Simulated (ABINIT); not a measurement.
# Ta (Im-3m): phonons and their coupling to the electrons, part 2 of 5

Wanted: the coupling constant λ of Ta (Im-3m) at ambient pressure.

ABINIT 10.8.3; DFT PBEsol, scalar-relativistic, plane waves, PseudoDojo norm-conserving pseudopotentials.

So far. Step 3 (Relaxing the cell and atoms): The volume changes by -2.0 % in this run and stands -2.0 % from the first cell. Step 4 (Ground state): The cell stands at -0.57 GPa: the relaxation ran with a smoothed and higher cutoff, and the difference is a stress of the finite basis. The relaxed cell has a = 3.281 Å (conventional setting).

## (5) Linear response at Γ

At q = 0 one unit cell holds all displacements. The response is solved for single atoms along the cell's directions, and symmetry skips those that follow from others. The crystal is treated as a metal, which screens a static field, so no field response is asked.

Input file dfpt_gamma.abi:

```

# common to the responses
getwfk_filepath "gso_WFK"
kptopt 2
nqpt 1
qpt 0.0 0.0 0.0
asr 0
chneut 0

# displacements
rfphon 1
rfatpol 1 1
rfdir 1 1 1
tolvrs 1.0d-10
prtwf 0
prtpot 1

# basis, mesh and filling
ecut 25.0
ngkpt 12 12 12
nshiftk 1
shiftk 0.0 0.0 0.0
istwfk *1
occopt 7
tsmear 0.01
nband 12
nstep 100
diemac 1000000.0
prtebands 0
prtgsr 0

# cell and atoms
acell 3*1.0 Angstrom
rprim 
    -1.64047182 1.64047182 1.64047182
    1.64047182 -1.64047182 1.64047182
    1.64047182 1.64047182 -1.64047182
ntypat 1
znucl 73
natom 1
typat 1
xred 
    0.0 0.0 0.0
pp_dirpath "./pseudo"
pseudos "Ta.upf"
```

Command:

```sh
$ OMP_NUM_THREADS=1 mpirun -n 8 abinit dfpt_gamma.abi > dfpt_gamma.log
```

Numbers of over 12 decimals in the logs are rounded to 6 here.

dfpt_gamma.abo, the main output file:

```text
[banners, grids, parts of the stress and lines that vanish by symmetry left out]
- input  file    -> dfpt_gamma.abi
- output file    -> dfpt_gamma.abo
- root for input  files -> dfpt_gammai
- root for output files -> dfpt_gammao

 Symmetries : space group Im -3 m (#229); Bravais cI (body-center cubic)
================================================================================
 Values of the parameters that define the memory need of the present run (RF).
     intxc =       0      iscf =       7    lmnmax =       8     lnmax =       8
     mgfft =      27  mpssoang =       4    mqgrid =    3001     natom =       1
  nloc_mem =       1    nspden =       1   nspinor =       1    nsppol =       1
      nsym =      48    n1xccc =    2501    ntypat =       1    occopt =       7
   xclevel =       2
-    mband =          12        mffmem =           1         mkmem =         109
-   mkqmem =         109        mk1mem =         109           mpw =         727
      nfft =       19683          nkpt =         868
- my_mband =          12
================================================================================
================================================================================

--------------------------------------------------------------------------------
------------- Echo of variables that govern the present computation ------------
--------------------------------------------------------------------------------
-
- outvars: echo of selected default values
-   iomode0 =  0 , fftalg0 =312 , wfoptalg0 =  0
-
- outvars: echo of global parameters not present in the input file
-  max_nthreads =    1
-
 -outvars: echo values of preprocessed input variables --------
            acell      1.8897261259E+00  1.8897261259E+00  1.8897261259E+00 Bohr
              amu      1.80947900E+02
              asr           0
           chneut           0
             ecut      2.50000000E+01 Hartree
-          fftalg         312
           istwfk        1    0    0    0    0    0    1    0    0    0
                         0    0    0    0    0    0    0    0    0    0
                         0    0    0    0    0    0    0    0    0    0
                         0    0    0    0    0    0    0    0    0    0
                         0    0    0    0    0    0    0    0    0    0
                       outvar_i_n : Printing only first  50 k-points.
              ixc     -116133
              kpt      0.00000000E+00  0.00000000E+00  0.00000000E+00
                       8.33333333E-02  0.00000000E+00  0.00000000E+00
                       1.66666667E-01  0.00000000E+00  0.00000000E+00
                       2.50000000E-01  0.00000000E+00  0.00000000E+00
                       [...]
                       outvar_i_n : Printing only first  50 k-points.
           kptopt           2
         kptrlatt       12    0    0      0   12    0      0    0   12
          kptrlen      6.44331725E+01
P           mkmem         109
P          mkqmem         109
P          mk1mem         109
            natom           1
            nband          12
           nbdbuf           2
            ngfft          27      27      27
             nkpt         868
             nqpt           1
            nstep         100
             nsym          48
           ntypat           1
              occ      2.000000  2.000000  2.000000  2.000000  2.000000  2.000000
                       1.000000  0.000000  0.000000  0.000000  0.000000  0.000000
                       2.000000  2.000000  2.000000  2.000000  2.000000  2.000000
                       1.000000  0.000000  0.000000  0.000000  0.000000  0.000000
                       [...]
                       prtocc : prtvol=0, do not print more k-points.
           occopt           7
        optdriver           1
        prtebands           0
           prtgsr           0
           prtpot           1
            prtwf           0
           rfphon           1
            rprim     -1.6404718200E+00  1.6404718200E+00  1.6404718200E+00
                       1.6404718200E+00 -1.6404718200E+00  1.6404718200E+00
                       1.6404718200E+00  1.6404718200E+00 -1.6404718200E+00
          spgroup         229
           symrel      1  0  0   0  1  0   0  0  1      -1  0  0   0 -1  0   0  0 -1
                      -1 -1 -1   0  0  1   0  1  0       1  1  1   0  0 -1   0 -1  0
                       0  1  0   1  0  0  -1 -1 -1       0 -1  0  -1  0  0   1  1  1
                       0  0  1  -1 -1 -1   1  0  0       0  0 -1   1  1  1  -1  0  0
                       [...]
           tolvrs      1.00000000E-10
            typat      1
              wtk        0.00058    0.00116    0.00116    0.00116    0.00116    0.00116
                         0.00058    0.00116    0.00116    0.00116    0.00116    0.00116
                         0.00116    0.00116    0.00116    0.00116    0.00116    0.00116
                         0.00116    0.00116    0.00116    0.00116    0.00116    0.00116
                       [...]
                       outvars : Printing only first  50 k-points.
            znucl       73.00000

================================================================================

 chkinp: Checking input parameters for consistency.

================================================================================
== DATASET  1 ==================================================================
-   mpi_nproc: 8, omp_nthreads: 1 (-1 if OMP is not activated)

--- !DatasetInfo
iteration_state: {dtset: 1, }
dimensions: {natom: 1, nkpt: 868, mband: 12, nsppol: 1, nspinor: 1, nspden: 1, mpw: 727, }
cutoff_energies: {ecut:  25.0, pawecutdg:  -1.0, }
electrons: {nelect:   1.30000000E+01, charge:   0.00000000E+00, occopt:   7.00000000E+00, tsmear:   1.00000000E-02, }
meta: {optdriver: 1, rfphon: 1, }
...

 mkfilename: getwfk from: gso_WFK

 Real(R)+Recip(G) space primitive vectors, cartesian coordinates (Bohr,Bohr^-1):
 R(1)= -3.1000425  3.1000425  3.1000425  G(1)=  0.0000000  0.1612881  0.1612881
 R(2)=  3.1000425 -3.1000425  3.1000425  G(2)=  0.1612881  0.0000000  0.1612881
 R(3)=  3.1000425  3.1000425 -3.1000425  G(3)=  0.1612881  0.1612881  0.0000000
 Unit cell volume ucvol=  1.1916890E+02 bohr^3
 Angles (23,13,12)=  1.09471221E+02  1.09471221E+02  1.09471221E+02 degrees
 setup1 : take into account q-point for computing boxcut.

 getcut: wavevector=  0.0000  0.0000  0.0000  ngfft=  27  27  27
         ecut(hartree)=     25.000   => boxcut(ratio)=   2.15452

--- Pseudopotential description ------------------------------------------------
- pspini: atom type   1  psp file is ./pseudo/Ta.upf

   2.82201481E+02                                ecore*ucvol(ha*bohr**3)
--------------------------------------------------------------------------------

 ==>  initialize data related to q vector <==

 The list of irreducible perturbations for this q vector is:
    1)    idir= 1    ipert=   1

================================================================================

 The perturbation idir=   2  ipert=   1 is
 symmetric of a previously calculated perturbation.
 So, its SCF calculation is not needed.

 The perturbation idir=   3  ipert=   1 is
 symmetric of a previously calculated perturbation.
 So, its SCF calculation is not needed.

--------------------------------------------------------------------------------
 Perturbation wavevector (in red.coord.)   0.000000  0.000000  0.000000
 Perturbation : displacement of atom   1   along direction   1
 Found     6 symmetries that leave the perturbation invariant.
 symkpt : the number of k-points, thanks to the symmetries,
 is reduced to   189 .

--------------------------------------------------------------------------------

--------------------------------------------------------------------------------

 dfpt_looppert : total number of electrons, from k and k+q
  fully or partially occupied states are    1.300000E+01 and    1.300000E+01.
 Initialisation of the first-order wave-functions :
  ireadwf=   0

--- !BeginCycle
iteration_state: {dtset: 1, }
solver: {iscf: 7, nstep: 100, nline: 4, wfoptalg: 0, }
tolerances: {tolvrs: 1.00E-10, }
...

     iter   2DEtotal(Ha)        deltaE(Ha) residm    vres2
-ETOT  1  0.170477     -1.186E+03 2.240E+00 1.407E+02
 ETOT  2  3.99785332965052E-03 -1.665E-01 7.589E-02 4.285E+00
 ETOT  3  9.62405589319815E-04 -3.035E-03 7.626E-05 1.100E-01
 ETOT  4  8.95246014664508E-04 -6.716E-05 1.993E-06 2.186E-04
 ETOT  5  8.95143224255435E-04 -1.028E-07 2.218E-08 3.247E-07
 ETOT  6  8.95143066230730E-04 -1.580E-10 2.552E-10 8.552E-10
 ETOT  7  8.95143082829009E-04  1.660E-11 3.129E-12 3.660E-12

 At SCF step    7       vres2   =  3.66E-12 < tolvrs=  1.00E-10 =>converged.
================================================================================

 ----iterations are completed or convergence reached----

 Mean square residual over all n,k,spin=   72.613E-16; max=  31.288E-13

 Thirteen components of 2nd-order total energy (hartree) are
 1,2,3: 0th-order hamiltonian combined with 1st-order wavefunctions
     kin0=   6.74253099E+02 eigvalue=   5.87330192E+01  local=  -4.25123940E+02
 4,5,6: 1st-order hamiltonian combined with 1st and 0th-order wfs
 loc psp =  -1.60995154E+03  Hartree=   3.42261157E+02     xc=  -7.30564485E+01
 note that "loc psp" includes a xc core correction that could be resolved
 7,8,9: eventually, occupation + non-local contributions
    edocc=   2.49769776E+02     enl0=   3.59085347E+02   enl1=  -7.61892478E+02
 1-9 gives the relaxation energy (to be shifted if some occ is /=2.0)
   erelax=  -1.18592201E+03
 10,11,12 Non-relaxation  contributions : frozen-wavefunctions and Ewald
 fr.local=   7.72864637E+02 fr.nonlo=   3.80946067E+02  Ewald=   0.00000000E+00
 13,14 Frozen wf xc core corrections (1) and (2)
 frxc 1  =  -1.26926147E+02  frxc 2 =   1.59038346E+02
 Resulting in :
 2DEtotal=    0.8951430828E-03 Ha. Also 2DEtotal=    0.243580841723E-01 eV
    (2DErelax=   -1.1859220083E+03 Ha. 2DEnonrelax=    1.1859229034E+03 Ha)
    (  non-var. 2DEtotal :    8.9462097353E-04 Ha)

================================================================================

 ---- first-order wavefunction calculations are completed ----

 ==> Compute Derivative Database <==

  2nd-order matrix (non-cartesian coordinates, masses not included,
   asr not included )
     j1       j2             matrix element
  dir pert dir pert     real part     imaginary part

   1    1   1    1         0.0008946211         0.0000000000
   1    1   2    1        -0.0002982070         0.0000000000
   1    1   3    1        -0.0002982070         0.0000000000
   1    1   2    3         0.0000000000         0.0000000000
   1    1   3    3         0.0000000000         0.0000000000

   2    1   1    1        -0.0002982070         0.0000000000
   2    1   2    1         0.0008946211         0.0000000000
   2    1   3    1        -0.0002982070         0.0000000000
   2    1   1    3         0.0000000000         0.0000000000
   2    1   3    3         0.0000000000         0.0000000000

   3    1   1    1        -0.0002982070         0.0000000000
   3    1   2    1        -0.0002982070         0.0000000000
   3    1   3    1         0.0008946211         0.0000000000
   3    1   1    3         0.0000000000         0.0000000000
   3    1   2    3         0.0000000000         0.0000000000

   1    3   2    1         0.0000000000         0.0000000000
   1    3   3    1         0.0000000000         0.0000000000

   2    3   1    1         0.0000000000         0.0000000000
   2    3   3    1         0.0000000000         0.0000000000

   3    3   1    1         0.0000000000         0.0000000000
   3    3   2    1         0.0000000000         0.0000000000

  Dynamical matrix, in cartesian coordinates,
   if specified in the inputs, asr has been imposed
     j1       j2             matrix element
  dir pert dir pert     real part    imaginary part

   1    1   1    1         0.0000310301         0.0000000000
   1    1   2    1        -0.0000000000         0.0000000000
   1    1   3    1        -0.0000000000         0.0000000000

   2    1   1    1        -0.0000000000         0.0000000000
   2    1   2    1         0.0000310301         0.0000000000
   2    1   3    1        -0.0000000000         0.0000000000

   3    1   1    1        -0.0000000000         0.0000000000
   3    1   2    1        -0.0000000000         0.0000000000
   3    1   3    1         0.0000310301         0.0000000000

  Phonon wavevector (reduced coordinates) :  0.00000  0.00000  0.00000
 Phonon energies in Hartree :
   9.699168E-06  9.699168E-06  9.699168E-06
 Phonon frequencies in cm-1    :
-  2.128721E+00  2.128721E+00  2.128721E+00

== END DATASET(S) ==============================================================
================================================================================

 -outvars: echo values of variables after computation
            acell      1.8897261259E+00  1.8897261259E+00  1.8897261259E+00 Bohr
           etotal      8.9514308283E-04
            fcart      0.0000000000E+00  0.0000000000E+00  0.0000000000E+00
           strten      0.0000000000E+00  0.0000000000E+00  0.0000000000E+00
================================================================================
```

The job ended after 8.7 s (8 MPI ranks of Arm Neoverse V1, shared host; 69 s of CPU time).

With one atom there are acoustic modes alone, which should vanish; they come out at 2.13 cm⁻¹ in size, the error that the sum rule removes later.

## (6) Linear response on the mesh

Linear response treats each wavevector of the 4×4×4 mesh in the unit cell; the first-order potentials are kept for the electron-phonon matrix elements.

Input file dfpt_q.abi:

```
ndtset 7

# wavevectors
qpt1 0.25 0.0 0.0
qpt2 0.5 0.0 0.0
qpt3 0.25 0.25 0.0
qpt4 0.25 0.25 0.25
qpt5 -0.25 0.25 0.25
qpt6 0.5 0.5 0.25
qpt7 0.5 0.5 0.5

# displacements
getwfk_filepath "gso_WFK"
getwfq_filepath "gso_WFK"
kptopt 3
nqpt 1
rfphon 1
rfatpol 1 1
rfdir 1 1 1
tolvrs 1.0d-10
prtwf 0
prtpot 1

# basis, mesh and filling
ecut 25.0
ngkpt 12 12 12
nshiftk 1
shiftk 0.0 0.0 0.0
istwfk *1
occopt 7
tsmear 0.01
nband 12
nstep 100
diemac 1000000.0
prtebands 0
prtgsr 0

# cell and atoms
acell 3*1.0 Angstrom
rprim 
    -1.64047182 1.64047182 1.64047182
    1.64047182 -1.64047182 1.64047182
    1.64047182 1.64047182 -1.64047182
ntypat 1
znucl 73
natom 1
typat 1
xred 
    0.0 0.0 0.0
pp_dirpath "./pseudo"
pseudos "Ta.upf"
```

Command:

```sh
$ OMP_NUM_THREADS=1 mpirun -n 8 abinit dfpt_q.abi > dfpt_q.log
```

dfpt_q.abo, the main output file:

```text
[banners, grids, parts of the stress and lines that vanish by symmetry left out]
- input  file    -> dfpt_q.abi
- output file    -> dfpt_q.abo
- root for input  files -> dfpt_qi
[...]
DATASET    1 : space group Im -3 m (#229); Bravais cI (body-center cubic)
[...]
nfft =       19683          nkpt =        1728
[...]
DATASET    2 : space group Im -3 m (#229); Bravais cI (body-center cubic)
[...]
nfft =       19683          nkpt =        1728
[...]
DATASET    3 : space group Im -3 m (#229); Bravais cI (body-center cubic)
[...]
nfft =       19683          nkpt =        1728
[...]
DATASET    4 : space group Im -3 m (#229); Bravais cI (body-center cubic)
[...]
nfft =       19683          nkpt =        1728
[...]
DATASET    5 : space group Im -3 m (#229); Bravais cI (body-center cubic)
[...]
nfft =       19683          nkpt =        1728
[...]
DATASET    6 : space group Im -3 m (#229); Bravais cI (body-center cubic)
[...]
nfft =       19683          nkpt =        1728
[...]
DATASET    7 : space group Im -3 m (#229); Bravais cI (body-center cubic)
[...]
nfft =       19683          nkpt =        1728
[...]
== DATASET  1 ==================================================================
[...]
cutoff_energies: {ecut:  25.0, pawecutdg:  -1.0, }
[...]
Perturbation : displacement of atom   1   along direction   1
[...]
-ETOT  1   52.717753475189     -1.463E+03 2.804E+00 8.205E+05
 ETOT  2   283.52077369657      2.308E+02 2.360E-01 4.495E+06
 ETOT  3   2.310972     -2.812E+02 1.413E-01 2.730E+03
 ETOT  4   2.113656     -1.973E-01 2.961E-04 1.902E-01
 ETOT  5   2.113588     -6.829E-05 1.364E-05 1.822E-02
[...]
At SCF step   10       vres2   =  5.88E-11 < tolvrs=  1.00E-10 =>converged.
[...]
Perturbation : displacement of atom   1   along direction   2
[...]
-ETOT  1   1.067866     -1.198E+03 2.673E+00 1.116E+02
[...]
At SCF step    8       vres2   =  5.61E-11 < tolvrs=  1.00E-10 =>converged.
[...]
Phonon wavevector (reduced coordinates) :  0.25000  0.00000  0.00000
 Phonon energies in Hartree :
[...]
Phonon frequencies in cm-1    :
-  6.327095E+01  7.575673E+01  1.148449E+02
[...]
== DATASET  2 ==================================================================
[...]
cutoff_energies: {ecut:  25.0, pawecutdg:  -1.0, }
[...]
Perturbation : displacement of atom   1   along direction   1
[...]
-ETOT  1   9.402266     -1.493E+03 2.774E+00 2.531E+04
[...]
At SCF step    9       vres2   =  1.21E-11 < tolvrs=  1.00E-10 =>converged.
[...]
Perturbation : displacement of atom   1   along direction   2
[...]
-ETOT  1   2.664517     -1.210E+03 3.585E+00 9.041E+01
[...]
At SCF step    8       vres2   =  1.86E-11 < tolvrs=  1.00E-10 =>converged.
[...]
Phonon wavevector (reduced coordinates) :  0.50000  0.00000  0.00000
 Phonon energies in Hartree :
[...]
Phonon frequencies in cm-1    :
-  9.400994E+01  1.433594E+02  1.460463E+02
[...]
== DATASET  3 ==================================================================
[...]
cutoff_energies: {ecut:  25.0, pawecutdg:  -1.0, }
[...]
Perturbation : displacement of atom   1   along direction   1
[...]
-ETOT  1   7.895094     -1.338E+03 3.361E+00 2.751E+04
[...]
Perturbation : displacement of atom   1   along direction   3
[...]
-ETOT  1   3.177009     -1.210E+03 2.696E+00 5.125E+03
[...]
Phonon wavevector (reduced coordinates) :  0.25000  0.25000  0.00000
 Phonon energies in Hartree :
[...]
Phonon frequencies in cm-1    :
-  9.501107E+01  1.060210E+02  1.528515E+02
[...]
== DATASET  4 ==================================================================
[...]
cutoff_energies: {ecut:  25.0, pawecutdg:  -1.0, }
[...]
Perturbation : displacement of atom   1   along direction   1
[...]
-ETOT  1   5.276394     -1.352E+03 2.497E+00 6.688E+03
[...]
Phonon wavevector (reduced coordinates) :  0.25000  0.25000  0.25000
 Phonon energies in Hartree :
[...]
Phonon frequencies in cm-1    :
-  1.268095E+02  1.268095E+02  1.268095E+02
[...]
== DATASET  5 ==================================================================
[...]
cutoff_energies: {ecut:  25.0, pawecutdg:  -1.0, }
[...]
Perturbation : displacement of atom   1   along direction   1
[...]
-ETOT  1   20.711576236949     -1.336E+03 2.773E+00 1.434E+05
[...]
Phonon wavevector (reduced coordinates) : -0.25000  0.25000  0.25000
 Phonon energies in Hartree :
[...]
Phonon frequencies in cm-1    :
-  1.053312E+02  1.053312E+02  1.460389E+02
[...]
== DATASET  6 ==================================================================
[...]
cutoff_energies: {ecut:  25.0, pawecutdg:  -1.0, }
[...]
Perturbation : displacement of atom   1   along direction   1
[...]
-ETOT  1   7.913921     -1.413E+03 4.083E+00 1.311E+04
[...]
Perturbation : displacement of atom   1   along direction   3
[...]
-ETOT  1   12.233289186710     -1.281E+03 3.424E+00 2.870E+04
[...]
At SCF step   10       vres2   =  2.28E-11 < tolvrs=  1.00E-10 =>converged.
[...]
Phonon wavevector (reduced coordinates) :  0.50000  0.50000  0.25000
 Phonon energies in Hartree :
[...]
Phonon frequencies in cm-1    :
-  1.167904E+02  1.484962E+02  1.566021E+02
[...]
== DATASET  7 ==================================================================
[...]
cutoff_energies: {ecut:  25.0, pawecutdg:  -1.0, }
[...]
Perturbation : displacement of atom   1   along direction   1
[...]
-ETOT  1   6.452456     -1.351E+03 2.353E+00 1.755E+03
[...]
ETOT  7   5.737762     -1.367E-09 3.784E-11 6.228E-07
 ETOT  8   5.737762     -3.004E-10 1.463E-12 1.857E-11
 At SCF step    8       vres2   =  1.86E-11 < tolvrs=  1.00E-10 =>converged.
[...]
Phonon wavevector (reduced coordinates) :  0.50000  0.50000  0.50000
 Phonon energies in Hartree :
[...]
Phonon frequencies in cm-1    :
-  1.704788E+02  1.704788E+02  1.704788E+02
[...]
fcart7     0.0000000000E+00  0.0000000000E+00  0.0000000000E+00
       
================================================================================
```

The job ended after 11 min (8 MPI ranks; 84 min of CPU time).

Read from the output:

```
lowest mode on the q mesh (acoustic ones at the zone centre apart) : 63.27 cm⁻¹
```

Frequencies (cm⁻¹) before the sum rule at the irreducible wavevectors but Γ, which is solved apart; negative means imaginary. Frequencies by wavevector:

| q (fractions) | star | mode 1 | mode 2 | mode 3 |
| --- | --- | --- | --- | --- |
| 0.25 0 0 | 12 | 63.27 | 75.76 | 114.8 |
| 0.5 0 0 | 6 | 94.01 | 143.4 | 146.1 |
| 0.25 0.25 0 | 24 | 95.01 | 106 | 152.8 |
| 0.25 0.25 0.25 | 2 | 126.8 | 126.8 | 126.8 |
| -0.25 0.25 0.25 | 6 | 105.3 | 105.3 | 146 |
| 0.5 0.5 0.25 | 12 | 116.8 | 148.5 | 156.6 |
| 0.5 0.5 0.5 | 1 | 170.5 | 170.5 | 170.5 |

[end of part 2 of 5]

[Host names and launcher messages were left out of these logs when they were recorded.]

[Logs are printed without paths, hosts, clocks, repeated set-up lines and the standing remarks that a program may print on its own settings, such as how far it seeks lower states.]

[Hosts, paths, dates, database ids (printed as entryN), source tags and the programs' standing remarks are cut or masked in the printed files.]
